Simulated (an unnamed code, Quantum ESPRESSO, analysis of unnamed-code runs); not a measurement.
# Relaxation energy of Zn on an Al site in AlN from a dielectric continuum, in a 96-site cell and for the isolated defect

When a zinc acceptor in wurtzite AlN goes from charge 0 to −1, the surrounding ions shift and release energy. This relaxation energy governs the width of the defect's optical bands and enters the rate at which it captures carriers. A supercell calculation sees only a small periodic piece of crystal, so it matters how much of the energy comes from long-range polarisation, which a dielectric continuum outside the first neighbour shell can describe. The first attempt below contains an error in the energy for the cell; it is found and corrected further on.

## The law and its form in a cell

Charging a medium with its ions held fixed costs $(1/2\varepsilon_0\varepsilon_\infty)\int D^2\,dV$. With the ions relaxed, $\varepsilon_s$ replaces $\varepsilon_\infty$. The difference is the ionic relaxation energy. This assumes linear response and bulk dielectric constants right up to the cavity wall.

For a unit charge inside a sphere of radius $d$, $D=e/4\pi r^2$ outside it, and integration from $d$ to infinity gives the Born–Marcus form

$$\lambda_\infty=\frac{e^2}{8\pi\varepsilon_0 d}\left(\frac1{\varepsilon_\infty}-\frac1{\varepsilon_s}\right).$$

In a periodic calculation a uniform background neutralises the charge. If the cell is replaced by a sphere of equal volume and radius $R$, the field is

$$D=\frac{e}{4\pi}\left(\frac1{r^2}-\frac{r}{R^3}\right),$$

which vanishes at $R$. Integrating $D^2$ from $d$ to $R$ replaces $1/d$ by

$$G=\frac1d-\frac{9}{5R}+\frac{d^2}{R^3}-\frac{d^5}{5R^6}.$$

Changes in the short-range bonds add to the continuum energy.

## Data

| quantity | symbol | value | unit | origin |
| --- | --- | --- | --- | --- |
| distance from the defect's centre to its first shell (4 atoms, mean) | $d$ | 2.035 | Å | computed [1] |
| volume of the supercell | $V$ | 1021.9 | Å³ | from the cell |
| electronic dielectric constant (geometric mean) | $\varepsilon_\infty$ | 4.55 | – | computed [2] |
| static dielectric constant (geometric mean) | $\varepsilon_s$ | 8.78 | – | computed [2] |
| relaxation energy of charge −1 from the other structure | $\lambda_l$ | 0.1206 | eV | computed [1] |
| relaxation energy of charge 0 from the other structure | $\lambda_u$ | 0.07797 | eV | computed [1] |

[1] Computed: unnamed-code runs, post-processed, one-dimensional configuration-coordinate analysis of PBE single points: harmonic fit through each minimum.

[2] Computed: unnamed code, plane-wave PAW DFPT, PBE; dielectric tensors, Born charges and zone-centre modes of the host.

Constants: $e^2/4\pi\varepsilon_0$ = 14.4 eV Å.

Starting structures of one or more of the runs came from the Crystallography Open Database and the Materials Project. The cavity radius is a choice: the mean distance to the four nitrogen neighbours is natural, but nothing in the theory fixes it. The computed displacements show what lies on either side of that boundary.

Atoms that move most between the two structures (computed: unnamed-code runs, post-processed, one-dimensional configuration-coordinate analysis of PBE single points: harmonic fit through each minimum):

| atom | distance from the centre (Å) | shift (Å) |
| --- | --- | --- |
| Zn | 0.0147 | 0.0430 |
| Al | 3.09 | 0.0304 |
| Al | 3.09 | 0.0305 |
| Al | 3.09 | 0.0305 |
| N | 2.03 | 0.0272 |
| N | 2.03 | 0.0272 |
| N | 2.03 | 0.0272 |
| Al | 3.13 | 0.0161 |

Zinc moves most, but three aluminium atoms outside the first shell move slightly more than the listed nitrogen atoms. The relaxation is therefore not confined to the nearest bonds.

## First attempt

The Pekar factor, which measures the ionic share of the screening, is

$$\frac1{\varepsilon^*}=\frac1{\varepsilon_\infty}-\frac1{\varepsilon_s}=\frac1{4.55}-\frac1{8.78}=0.1059.$$

The radius of the equivalent sphere is

$$R=\left(\frac{3V}{4\pi}\right)^{1/3}=\left(\frac{3\times1021.9\ \text{Å}^3}{4\pi}\right)^{1/3}=6.248\ \text{Å}.$$

For the isolated defect,

$$\lambda_\infty=\frac{14.4\ \text{eV Å}\times0.1059}{2\times2.035\ \text{Å}}=0.375\ \text{eV}.$$

In the geometric factor for the cell, the first two terms together give 0.2033 Å⁻¹, the third gives 0.01698 Å⁻¹ and the last is negligible:

$$G=0.2033+0.01698-1.173\times10^{-4}=0.2202\ \text{Å}^{-1}.$$

The charge sits in the potential of the ionic polarisation it has produced. Its energy there is the Coulomb constant times the Pekar factor times $G$:

$$\lambda_{\rm cell}=\frac{e^2}{4\pi\varepsilon_0}\,\frac{G}{\varepsilon^*}=14.4\times0.1059\times0.2202=0.336\ \text{eV}.$$

## The check and the correction

The cell and the isolated defect differ only in that $G$ replaces $1/d$. Since $1/d$ is about 0.49 Å⁻¹ and $G$ about 0.22 Å⁻¹, the cell should keep less than half of 0.375 eV. The value just found is about nine tenths of it.

The fault is a missing factor of one half. The energy of the charge in the finished polarisation is not the energy released, because the polarisation has to be built up. If the ions have gone a fraction $x$ of the way, the charge has gained $2\lambda x$, while displacing the ions has cost $\lambda x^2$. The total, $-2\lambda x+\lambda x^2$, has its minimum at $x=1$, where the net gain is $\lambda$. The figure of 0.336 eV is thus $2\lambda$, the whole Stokes shift between absorption and emission, which contains one relaxation in each charge state. The correct value is

$$\lambda_{\rm cell}=\frac{14.4\times0.1059\times0.2202}{2}=0.168\ \text{eV}.$$

The mean of the two relaxation energies computed in the supercell is

$$\bar\lambda=\frac{0.1206+0.07797}{2}=0.0993\ \text{eV}.$$

The periodic cell suppresses $0.375-0.168=0.207$ eV of continuum energy, partly by cutting off the field beyond $R$ and partly because the background weakens it inside. Restoring this to the computed mean gives

$$\lambda_{\rm tot}=0.0993+0.375-0.168=0.306\ \text{eV}.$$

| step | symbol | value | unit |
| --- | --- | --- | --- |
| Pekar factor | $1/\varepsilon^*$ | 0.1059 | – |
| radius of the sphere of equal volume | $R$ | 6.248 | Å |
| continuum relaxation energy, isolated defect | $\lambda_\infty$ | 0.375 | eV |
| geometric factor in the cell | $G$ | 0.2202 | 1/Å |
| continuum relaxation energy inside the cell | $\lambda_{\rm cell}$ | 0.168 | eV |
| mean of the two computed relaxation energies | $\bar\lambda$ | 0.0993 | eV |
| computed value plus the part beyond the cell | $\lambda_{\rm tot}$ | 0.306 | eV |

| quantity | estimate | reference | unit | estimate less reference |
| --- | --- | --- | --- | --- |
| continuum estimate inside the cell against the mean computed relaxation energy | 0.168 | 0.0993 (a) | eV | +0.0687 (+69 %) |
| isolated-defect estimate, wrongly held against the cell's value | 0.375 | 0.0993 (a) | eV | +0.276 (+278 %) |

(a) Full calculation, as in [1].

## What the comparison shows

The reference is a supercell calculation with the PBE functional, not a measurement. Only the first row compares like with like; the second sets an isolated defect against a periodic one. The continuum estimate for the cell is too high by 0.0687 eV, or 69 %. Since the computed energy also includes the short-range bonds, the continuum part alone is overestimated by at least as much if those bonds add energy.

The cavity radius is enough to account for a miss of this size. The slope of $G$ is $-(1/d-d^2/R^3)^2$, so $\lambda_{\rm cell}$ falls by about 0.17 eV per ångström at the chosen $d$, and more slowly further out. A radius larger by roughly half an ångström, still inside the aluminium shell, would remove the excess.

A physical reason for a larger radius is that the hole of the neutral acceptor spreads beyond the first shell. In the limit of a charge spread evenly over the cell, the background cancels it everywhere and the continuum energy is zero, so spreading acts in the right direction. PBE tends to exaggerate it. That this is the main cause is argued, not shown: neighbours stiffer than the bulk response implies would also lower the computed energy.

Two other causes can be set aside. Linear response requires equal relaxation energies in the two charge states, and the computed ones differ, which points to anharmonicity or a change of bonding; but even the larger, 0.1206 eV, lies below the estimate. Errors of PBE in the dielectric constants are no ready explanation either, because the supercell was treated with the same functional.

## How far the answer reaches

Inside the supercell, the continuum can account for the whole computed relaxation and more. This does not show that the short-range part is absent, since the choice of $d$ can hide it.

For the isolated defect, the continuum alone gives 0.375 eV, while the corrected supercell value is 0.306 eV, about two thirds of which is the restored long-range part. That part is the firmer piece of the model, because its leading term, $9/(5R)$, does not contain $d$. It does require the changing charge to be compact compared with the cell. If the real hole is more localised than in PBE, stronger local distortion would raise the total; if it extends beyond the cell, the correction is too large.

The same law also gives the relaxation energy in a larger supercell. With eight times the volume, $R$ doubles and the suppressed energy roughly halves, so the computed relaxation should rise accordingly. Such a calculation would test the long-range correction almost independently of the cavity radius. If the expected rise failed to appear, a hole that spreads with the cell would be a likely reason.

Measured cost of this study's runs, whether or not they are used above, on shared hosts:

| program | run | level | formula | atoms | charge | k-mesh | cutoff | hardware | runs | wall time |
| --- | --- | --- | --- | --- | --- | --- | --- | --- | --- | --- |
| unnamed code | cell relaxation | PBE | AlN | 4 | 0 | 10×10×6 | 420 eV | 4 threads of Arm Neoverse N1 | 1 | 7.8 s |
| unnamed code | DFPT phonons | PBE | AlN | 4 | 0 | 9×9×5 | 420 eV | 4 threads of Arm Neoverse N1 | 1 | 37 s |
| unnamed code | relaxation of atoms and bands | PBE | AlN | 16 | 0 | 2×2×2 | 420 eV | 4 threads of Arm Neoverse N1 | 1 | 37 s |
| unnamed code | cell relaxation | HSE06 | AlN | 4 | 0 | 8×8×4 | 420 eV | 10 threads of AMD EPYC 7R13 (Zen 3) | 1 | 42 s |
| unnamed code | DFPT phonons | PBEsol | AlN | 4 | 0 | 9×9×5 | 420 eV | 10 threads of AMD EPYC 7R13 (Zen 3) | 1 | 8.4 s |
| unnamed code | relaxation of atoms | PBEsol | AlN | 128 | 0 | 1×1×1 | 420 eV | 1 × NVIDIA H100 80GB HBM3 with 10 threads of AMD EPYC 7R13 (Zen 3) | 2 | 2.4 to 5.3 s each |
| unnamed code | relaxation of atoms | PBEsol | AlN | 16 | 0 | 2×2×2 | 420 eV | 10 threads of AMD EPYC 7R13 (Zen 3) | 1 | 1.1 s |
| unnamed code | relaxation of atoms | HSE06-type hybrid | AlN | 16 | 0 | 2×2×2 | 420 eV | 1 × NVIDIA H100 80GB HBM3 with 10 threads of AMD EPYC 7R13 (Zen 3) | 1 | 3 s |
| unnamed code | cell relaxation | r2SCAN | AlN | 2 | 0 | 11×11×11 | 500 eV | 4 threads of Arm Neoverse V1 | 1 | 2.7 s |
| unnamed code | DFPT phonons | PBEsol | AlN | 2 | 0 | 9×9×9 | 420 eV | 4 threads of Arm Neoverse V1 | 1 | 6.8 s |
| unnamed code | relaxation of atoms and bands | r2SCAN | AlN | 2 | 0 | 3×3×3 | 500 eV | 4 threads of Arm Neoverse V1 | 1 | 2.2 s |
| unnamed code | cell relaxation | PBE | AlN | 4 | 0 | 10×10×6 | 420 eV | 4 threads of Intel Xeon Platinum 8488C (Sapphire Rapids) | 1 | 2.6 s |
| unnamed code | DFPT phonons | PBE | AlN | 4 | 0 | 9×9×5 | 420 eV | 4 threads of Intel Xeon Platinum 8488C (Sapphire Rapids) | 1 | 15 s |
| unnamed code | relaxation of atoms | PBE, spin-polarised | Al47ZnN48 | 96 | 0 | 1×1×1 | 420 eV | 4 threads of Arm Neoverse V1 | 1 | 2 min |
| unnamed code | relaxation of atoms | PBE | Al47ZnN48 | 96 | -1 | 1×1×1 | 420 eV | 4 threads of Arm Neoverse V1 | 1 | 39 s |

Each time is that of one step. Some steps read the files of earlier runs, which need not all be listed here.

[This study's Quantum ESPRESSO runs used version 7.5.]
